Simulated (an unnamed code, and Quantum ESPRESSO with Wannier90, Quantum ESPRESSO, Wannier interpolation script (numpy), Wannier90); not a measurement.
# In in the unnamed code and in Quantum ESPRESSO with Wannier90

Aim: run one cell of In through two programs and see how far the Hall conductivities agree.

Main program and level: unnamed code, and Quantum ESPRESSO with Wannier90; PBE, plane waves, spinors with spin–orbit coupling; Wannier interpolation.

## (1) Starting point

It takes space group I4/mmm (No. 139, tetragonal). Conventional cell: a = 3.251 Å, b = 3.251 Å, c = 4.947 Å, α = 90.00°, β = 90.00°, γ = 90.00°. In has 12 In at 3.25 to 3.38 Å nearest.

The cell is taken from the Crystallography Open Database. 

## (2) The state with spin–orbit coupling, the unnamed code

A spin Hall current needs spin–orbit coupling here, so the states are spinors from the start. The run fixes the density and the energy scale for the windows of the Wannier step. A path through the zone is solved too, as a test for the model.

Contents of input.yaml:

```yaml
crystal:
  lattice:
    - [-1.62547, 1.62547, 2.4737]
    - [1.62547, -1.62547, 2.4737]
    - [1.62547, 1.62547, -2.4737]
  atoms:
    - { symbol: In, position: [0.0, 0.0, 0.0] }
kpoints:
  mp_grid: { grid: [9, 9, 9] }
  band_path:
    path:
      - [0.0, 0.0, 0.0]
      - [0.0, 0.0, 0.5]
      - [0.25, 0.25, 0.25]
      - [0.0, 0.5, 0.0]
      - [0.0, 0.0, 0.0]
      - [0.5, 0.5, -0.5]
    npoints: 15
scf:
  occupations: { method: fermi_dirac, width: 0.05 }
  n_extra_bands: 7
  max_iter: 120
hamiltonian:
  xc: pbe
  pseudopotentials: { kind: nc_fr }
magnetization:
  noncollinear: true
  spin_orbit: true
basis:
  ecutwfc: 760.0
output:
  write_bands: true
  eigenvalues: true
checkpoint:
  write: ck
```

Run with:

```
$ dft run input.yaml --threads 2 --pin off --max-ram 6144MiB --backend cpu --events-out ev --progress --plain --runs-dir out
```

Numbers of over 12 decimals in the logs are rounded to 6 here.

The program printed:

```text
Warning: basis.ecutwfc = 760 eV is below the records' recommended 952.398519 eV, and the density's cutoff is lower with it unless basis.ecutrho_ratio is high enough to keep the records' density cutoff: compare with a run at a higher cutoff
scf.n_extra_bands = 7 over 13 filled bands (N_el = 13.0): the run solves 20 bands
Engine: dft, aarch64-unknown-linux-gnu
Pseudopotentials: kind: nc_fr
[...]
k-point 0: bands = [... 9 lower, -3.6211, 1.0086, 1.0086, 20.5292, 20.5292, 21.4025, 21.4025, 21.5236, ... 3 higher]
  k-point 1: bands = [... 9 lower, -3.6317, 1.3870, 1.3870, 18.9916, 18.9916, 19.6226, 19.6226, 20.0368, ... 3 higher]
  k-point 2: bands = [... 9 lower, -3.5916, 2.5366, 2.5366, 16.7250, 16.7250, 17.3022, 17.3022, 17.8647, ... 3 higher]
  k-point 74: bands = [... 9 lower, -3.4245, 7.7584, 7.7584, 8.1016, 8.1016, 13.4788, 13.4788, 15.5406, ... 3 higher]
[key lines of the parts left out:]
SCF converged after 7 iterations
Magnetization: |M| = 0.0000 μB,  M = (+0.0000, +0.0000, +0.0000) μB
Free energy (F): -1807.291277 eV
Fermi energy:    10.615573 eV
```

Run time: 10 s. Hardware: 2 threads of Arm Neoverse V2, shared host; peak memory 0.39 GiB; 20 s of CPU time.

Numbers from this step:

- Fermi energy: 10.62 eV

The run, held to time reversal, converged; its Fermi energy lies at 10.62 eV on this program's zero.

The cutoff lies under the one recommended for these potentials, to save time; total energies need not be converged at it.

## (3) The Wannier set

Hall sums need up to millions of k-points, far too many to solve directly. Wannier functions carry the Hamiltonian from a coarse mesh to any point. States in the frozen window are kept exactly on the mesh, and the wide outer window gives the s and p orbitals states to project on.

Trial orbitals: In 5s and In 5p (8 spinor functions). The windows are counted from the Fermi energy of the run before: outer to 16.0 eV above it, frozen to 1.3 eV.

input.yaml, the sections that differ from step 2:

```yaml
kpoints:
  mp_grid: { grid: [9, 9, 9] }
checkpoint:
  read: ck
  post_process_only: true
output:
  wannier:
    kmesh: [6, 6, 6]
    projections: [{ species: In, l: s, shell: 5 }, { species: In, l: p, shell: 5 }]
    seedname: w
    disentanglement:
      window: [0.86, 26.64]
      frozen_window: [0.86, 11.95]
      conv_tol: 1.0e-07
      mix: 1.0
    minimise: true
    conv_tol: 1.0e-05
    max_iter: 1500
    write_tb: true
# crystal, scf, hamiltonian, magnetization, basis: as in step 2
```

The program printed:

```text
[...]
Crystal: 1 atoms, lattice volume = 26.144 Å³
Basis set: ecut = 760 eV, 1259 PW (Γ)
Bands: 20, of which v1, the nominal top of the filled ones, is band 13 counted from 1 (12 counted from 0)
Symmetry: 16 space group operations + 16 with time reversal
[...]
k-points: 75 of 729
Projection manifold: j_resolved (fully-relativistic pseudo-atomic orbitals)
[...]
WARN: <dir> 110 periodic images of 110 elements of H(R) lie 4.88e-4 to 1.95e-3 Å beyond their element's nearest image, near the 9.77e-4 Å window within which an element is shared among its images; whether they share it moves the interpolated H(k) by 9.9e-3 eV (Frobenius norm, root mean square over the Brillouin zone); at the model's own mesh points H(k) does not change
[key lines of the parts left out:]
Magnetization: |M| = 0.0000 μB,  M = (+0.0000, +0.0000, +0.0000) μB
Free energy (F): -1807.291277 eV
Fermi energy:    10.615573 eV
```

The job ended after 29 s (2 threads; peak memory 0.57 GiB; 56 s of CPU time).

This step gave:

```
gauge-invariant spread                         : 13.07 Å²
total spread                                   : 17.06 Å²
line searches of the spread                    : 37
subspace iterations                            : 19
mean miss of frozen states between mesh points : 0.03591 eV
```

The run warns that some states missed the solver's threshold; the test on the path below shows whether that reached the model.

## (4) Berry-phase sums

Now the model is summed over the zone. Several meshes show the convergence; the finer ones use the symmetry of the state to skip equivalent points.

A script picks the subspace from the projections, lowers the spread by a short descent, and takes spin and orbital operators from the orthonormalised projections. Pairs of states closer than 0.02 eV are damped in the spin and orbital sums (the key broadening serves the optics alone). Meshes are rounded to multiples of the Wannier mesh, and the results are averaged over the point group, which imposes its zeros and equalities. The tops of the windows are set anew from the energies on the Wannier mesh. 

Contents of berry.in:

```
seed = w
model = projections
fermi_energy = 10.61557
temperature = 300
threads = 2
electrons = 3
meshes = 36 36 36  84 84 84  120 120 120
reduce_mesh = true
outer_window = 0.86 26.61
frozen_window = 0.86 12.01
subspace_iterations = 15
spread_steps = 150
start = atomic
broadening = 0.1
bands_file = bands.tsv
path = 0 0 0  -0 0 0.5  0.25 0.25 0.25  0 0.5 -0  0 0 0  0.5 0.5 -0.5
check_window = 1.39
```

Run with:

```
$ python berry.py berry.in
```

The program printed:

```text
Wannier interpolation of Berry-phase quantities

 bands 30, functions 8, k-points 216 (6 6 6), neighbours 10
 states in the outer window: 10 to 18; frozen: 2 to 6
 subspace: Omega_I = 12.6674 A^2 after 15 iterations; least singular value of the projections 3.12e-01; spread descent 14 steps; share on the trial orbitals 0.9951
 total spread 19.9054 A^2
   n      centre (A)                     spread (A^2)
   1    0.0000    0.0000    0.0000     1.9853
   2    0.0000    0.0000    0.0000     1.9853
   3    0.0000    0.0000    0.0000     2.7052
   4    0.0000    0.0000    0.0000     2.7052
   5    0.0000    0.0000    0.0000     2.6311
   6    0.0000    0.0000    0.0000     2.6311
[...]
sums are averaged over 32 operations of the point group (16 with time reversal)
 Fermi level of the model for 3 electrons at 300 K: 10.6162 eV (+1 meV from the typed one)

 bands on the path within 1.39 eV of the Fermi level: miss against the run's own, r.m.s. 23.0 meV, largest 61 meV (132 levels)
 model ready after 3 s

 anomalous Hall conductivity at the Fermi level (S/cm)
   mesh            T = 0: yz          zx          xy    |  T: yz          zx          xy       seconds   points summed
   36   36   36          0.0         0.0         0.0  |         0.0         0.0         0.0       2.3     46656
   84   84   84          0.0         0.0         0.0  |         0.0         0.0         0.0       2.6     52704
  120  120  120          0.0         0.0         0.0  |         0.0         0.0         0.0       6.6    138456
 mesh 36 36 36: spin Hall z:xy x:yz y:zx    -112.1    -242.8    -237.7; orbital     818.5    1975.2     906.8; Nernst   0.000   0.000   0.000
 mesh 84 84 84: spin Hall z:xy x:yz y:zx    -120.5    -246.8    -241.4; orbital     781.5    1987.4     875.4; Nernst   0.000   0.000   0.000
 mesh 120 120 120: spin Hall z:xy x:yz y:zx    -120.4    -246.9    -241.6; orbital     783.2    1988.8     876.5; Nernst   0.000   0.000   0.000
 largest part removed by the averaging on the shifted mesh 36 36 36 (noise of model and mesh): ahc 0, shc 3, ohc 32

 at the Fermi level, T = 300 K: states below 3.000, density of states 0.391 /eV a cell
[...]
plasma energies xx yy zz (eV):   10.546   10.546   10.392
[...]
spin Hall conductivity ((hbar/e) S/cm); rows current, columns field
   x         0.0        0.0        0.0
             0.0        0.0     -246.9
             0.0      241.6        0.0
   y         0.0        0.0      246.9
             0.0        0.0        0.0
          -241.6        0.0        0.0
   z         0.0     -120.4        0.0
           120.4        0.0        0.0
             0.0        0.0        0.0
 orbital (atom-centred) Hall conductivity ((hbar/e) S/cm); rows current, columns field
   x         0.0        0.0        0.0
             0.0        0.0     1988.8
             0.0     -876.5        0.0
   y         0.0        0.0    -1988.8
             0.0        0.0        0.0
           876.5        0.0        0.0
   z         0.0      783.2        0.0
          -783.2        0.0        0.0
             0.0        0.0        0.0
[...]
done after 14 s
```

Run time: 15 s. Hardware: 2 threads; peak memory 0.2 GiB; 27 s of CPU time.

The model follows the run's bands within 1.39 eV of the Fermi energy to 23 meV r.m.s. and 61 meV at worst, inside the 50 and 400 meV that were set as limits.

On the meshes from coarse to fine the spin Hall component z:xy at 300 K reads -112, -120 and -120 (hbar/e) S/cm. The last step changes it by under 1 %, so at the Fermi energy the sum has settled for this model.

T = 300 K, mesh [120, 120, 120]; the frozen window ends at +1.4 eV, and values beyond are untested. Spin Hall conductivity against shift of the Fermi energy, zero at the neutral filling; values in (hbar/e) S/cm:

```
shift of the Fermi energy (eV)   z:xy   x:yz   y:zx
                         -1.50    110   -4.7   -5.3
                         -1.40   21.7  -17.5  -18.8
                         -1.35   10.8  -19.5  -20.7
                         -1.25    1.6  -24.2  -25.3
                         -1.20   -0.2  -28.2  -29.3
                         -1.10   -2.5  -41.9  -42.9
                         -1.00   -4.6  -67.5  -68.6
                         -0.95   -5.4  -87.9  -89.2
                         -0.85   -7.1   -148   -150
                         -0.75   -9.3   -215   -218
                         -0.70  -10.7   -242   -245
                         -0.60  -14.6   -262   -266
                         -0.55  -17.1   -263   -267
                         -0.45  -23.5   -264   -269
                         -0.35  -32.4   -274   -279
                         -0.30  -38.4   -284   -287
                         -0.20  -63.5   -290   -292
                         -0.10    -95   -273   -272
                         -0.05   -108   -261   -257
                          0.00   -120   -247   -242
                          0.05   -130   -228   -222
                          0.10   -132   -205   -198
                          0.20   -109   -163   -153
                          0.30  -86.2   -132   -124
                          0.35  -78.7   -121   -113
                          0.45  -67.5   -104  -97.5
                          0.55  -59.6  -91.9  -86.9
                          0.60  -56.6  -87.1  -82.7
                          0.70  -51.6  -79.4  -76.1
                          0.75  -49.3  -76.2  -73.5
                          0.85  -45.1    -71  -69.2
                          0.95    -42  -66.9    -66
                          1.00  -40.4  -65.2  -64.7
                          1.10  -37.3  -62.4  -62.6
                          1.20  -34.1    -60    -61
                          1.25  -32.5    -59  -60.2
                          1.35  -29.3  -57.2  -59.1
                          1.40  -27.5  -56.6  -58.8
                          1.50    -24  -55.4  -58.2
```

## (5) Self-consistent run, Quantum ESPRESSO

The second program starts from the same cell.

Contents of scf.in:

```
&control
  calculation = 'scf', prefix = 'w', outdir = './tmp', pseudo_dir = './pseudo'
/
&system
  ibrav = 0, nat = 1, ntyp = 1
  ecutwfc = 48
  occupations = 'smearing', smearing = 'fd', degauss = 0.003675
  nbnd = 21
  noncolin = .true., lspinorb = .true.
/
&electrons
  conv_thr = 1e-09, mixing_beta = 0.2, mixing_mode = 'plain', electron_maxstep = 100
/
CELL_PARAMETERS angstrom
 -1.62547000 1.62547000 2.47370000
 1.62547000 -1.62547000 2.47370000
 1.62547000 1.62547000 -2.47370000
ATOMIC_SPECIES
 In 1.0 In.upf
ATOMIC_POSITIONS crystal
 In 0.00000000 0.00000000 0.00000000
K_POINTS automatic
 9 9 9 0 0 0
```

Run with:

```
$ OMP_NUM_THREADS=1 mpirun -n 2 pw.x -nk 2 -in scf.in > scf.out
```

The program printed:

```text
[excerpt: banner, timings and solver notes left out]
Program PWSCF v.7.5 starts
     bravais-lattice index     =            0
     lattice parameter (alat)  =       6.3814  a.u.
     unit-cell volume          =     176.4256 (a.u.)^3
     number of atoms/cell      =            1
     number of atomic types    =            1
     number of electrons       =        13.00
     number of Kohn-Sham states=           21
[...]
Called by electrons:
     Called by c_bands:
     Called by *egterg:
     Called by h_psi:
                                        0.00s GPU  (    1556 calls)
     General routines
     Parallel routines
=------------------------------------------------------------------------------=
   JOB DONE.
=------------------------------------------------------------------------------=
=------------------------------------------------------------------------------=
   JOB DONE.
=------------------------------------------------------------------------------=
[key lines of the parts left out:]
!    total energy              =    -132.77048399 Ry
the Fermi energy is    10.6217 ev
convergence has been achieved in   9 iterations
```

Numbers from this step:

| Quantity | Value |
| --- | --- |
| Fermi energy | 10.62 eV |

The run, held to time reversal, converged; its Fermi energy lies at 10.62 eV on this program's zero.

## (6) States on the Wannier mesh

This interface needs every point of a uniform mesh, without symmetry, and many empty states for the outer window.

Contents of nscf.in:

```
&control
  calculation = 'nscf', prefix = 'w', outdir = './tmp', pseudo_dir = './pseudo', verbosity = 'low'
/
&system
  ibrav = 0, nat = 1, ntyp = 1
  ecutwfc = 48
  occupations = 'smearing', smearing = 'fd', degauss = 0.003675
  nbnd = 24
  noncolin = .true., lspinorb = .true.
  nosym = .true., noinv = .true.
/
&electrons
  conv_thr = 1e-09, mixing_beta = 0.2, mixing_mode = 'plain', electron_maxstep = 100, diago_full_acc = .true.
/
CELL_PARAMETERS angstrom
 -1.62547000 1.62547000 2.47370000
 1.62547000 -1.62547000 2.47370000
 1.62547000 1.62547000 -2.47370000
ATOMIC_SPECIES
 In 1.0 In.upf
ATOMIC_POSITIONS crystal
 In 0.00000000 0.00000000 0.00000000
K_POINTS crystal
216
 0.0000000000 0.0000000000 0.0000000000 0.00462963
 0.0000000000 0.0000000000 0.1666666667 0.00462963
 0.0000000000 0.0000000000 0.3333333333 0.00462963
 ... (the rest of the uniform mesh)
```

Run with:

```
$ OMP_NUM_THREADS=1 mpirun -n 2 pw.x -nk 2 -in nscf.in > nscf.out
```

The program printed:

```text
[excerpt: banner, timings and solver notes left out]
[banner, memory and clock lines left out]
     bravais-lattice index     =            0
     lattice parameter (alat)  =       6.3814  a.u.
     unit-cell volume          =     176.4256 (a.u.)^3
     number of atoms/cell      =            1
     number of atomic types    =            1
     number of electrons       =        13.00
     number of Kohn-Sham states=           24
     kinetic-energy cutoff     =      48.0000  Ry
     charge density cutoff     =     192.0000  Ry
[...]
./tmp/w.save/charge-density
     Starting wfcs are   18 randomized atomic wfcs +    6 random wfcs
     Band Structure Calculation
     c_bands:  2 eigenvalues not converged
     c_bands:  2 eigenvalues not converged
     c_bands:  2 eigenvalues not converged
     End of band structure calculation
     Number of k-points >= 100: set verbosity='high' to print the bands.
     the Fermi energy is    10.4468 ev
     (compare with:    10.6217 eV, computed in scf)
     XML data file, pseudopotentials, collected wavefunctions
                                        0.00s GPU  (    6512 calls)
                                        0.00s GPU  (    6512 calls)
```

## (7) The interface to Wannier90

Overlaps between neighbouring points give spreads and the position operator; the spin matrices serve the spin current.

Contents of pw2wan.in:

```
&inputpp
  outdir = './tmp', prefix = 'w', seedname = 'w'
  write_mmn = .true., write_amn = .true., write_spn = .true., spn_formatted = .true.
/
```

Run with:

```
$ OMP_NUM_THREADS=1 mpirun -n 2 pw2wannier90.x -in pw2wan.in > pw2wannier90.out
```

The program printed:

```text
[excerpt: banner, timings and solver notes left out]
[banner, memory and clock lines left out]
     Reading nscf_save data
     ./tmp/w.save/
     IMPORTANT: XC functional enforced from input :
     Exchange-correlation= PBE
                           (   1   4   3   4   0   0   0)
     Any further DFT definition will be discarded
     Please, verify this is what you really want
     Reading collected, re-writing distributed wavefunctions
      Spin CASE ( non-collinear )
  Wannier mode is: standalone
  -----------------
  *** Reading nnkp
  -----------------
[...]
0.000000    0.000000    0.000000  1  1  1    1.000000
[... cut ...]
  *** Compute  A projections
  Number of local k points =      216
  AMN calculated
  ---------------
  *** Compute  M
  ---------------
  Number of local k points =      216
  MMN calculated
  ------------------
  *** Compute  Spin
  ------------------
  Number of local k points =      216
  SPIN calculated
  *** Orbital terms are not computed
  *** SHC terms are not computed
  ----------------
  *** Write bands
  ----------------
  *** Plot info is not printed
  *** Parity info is not printed
  ------------
  *** Stop pp
  ------------
     Internal routines:
     Internal routines:
```

## (8) Wannier90

Wannier90 first disentangles the subspace, then fixes the gauge.

Contents of w.win:

```
num_wann = 8
num_bands = 14
exclude_bands = 1-10
dis_win_max = 23.77
dis_froz_max = 12.02
dis_num_iter = 200
dis_conv_tol = 1e-7
dis_mix_ratio = 0.8
num_iter = 200
conv_tol = 1e-6
conv_window = 4
num_print_cycles = 50
guiding_centres = true
spinors = true
spn_formatted = true
write_u_matrices = true
begin projections
f=0.000000,0.000000,0.000000:s;p
end projections
begin unit_cell_cart
ang
 -1.62547000 1.62547000 2.47370000
 1.62547000 -1.62547000 2.47370000
 1.62547000 1.62547000 -2.47370000
end unit_cell_cart
begin atoms_frac
In 0.00000000 0.00000000 0.00000000
end atoms_frac
mp_grid = 6 6 6
begin kpoints
 0.0000000000 0.0000000000 0.0000000000
 0.0000000000 0.0000000000 0.1666666667
 0.0000000000 0.0000000000 0.3333333333
 ... (the rest of the uniform mesh)
end kpoints
```

Run with:

```
$ OMP_NUM_THREADS=1 mpirun -n 2 wannier90.x w > wannier90.out
```

The program printed:

```text
[excerpt: banners, tables of k-points and intermediate centres left out]
                                    SYSTEM
                                    ------
                              Lattice Vectors (Ang)
                    a_1    -1.625470   1.625470   2.473700
                    a_2     1.625470  -1.625470   2.473700
                    a_3     1.625470   1.625470  -2.473700
                   Unit Cell Volume:      26.14357  (Ang^3)
                        Reciprocal-Space Vectors (Ang^-1)
                    b_1    -0.000000   1.932729   1.269997
[...]
 All done: wannier90 exiting
```

Numbers from this step:

```yaml
gauge_invariant_spread: 13.84 Å²
diagonal_spread: 3.64e-4 Å²
off_diagonal_spread: 7.373 Å²
total_spread: 21.21 Å²
```

Interpolated by postw90 (geninterp) along a path through the zone, the model misses the run's bands near the Fermi energy by 29 meV r.m.s. (58 meV at most).

(Part 1 of 2 ends here.)

[Logs and program files are shortened in this print: banners, set-up blocks, solver, clock and traceback lines can be left out without a mark of their own.]

[Logs are printed without paths, hosts, clocks, repeated set-up lines and the standing remarks that a program may print on its own settings, such as how far it seeks lower states.]

[Hosts, paths, dates, database ids (printed as entryN), source tags and the programs' standing remarks are cut or masked in the printed files.]

[Where a cell is said to come from a database of computed structures, the database is the Materials Project.]

[Lattice constants of own cells that a recipe calls measured were typed without a cited source.]
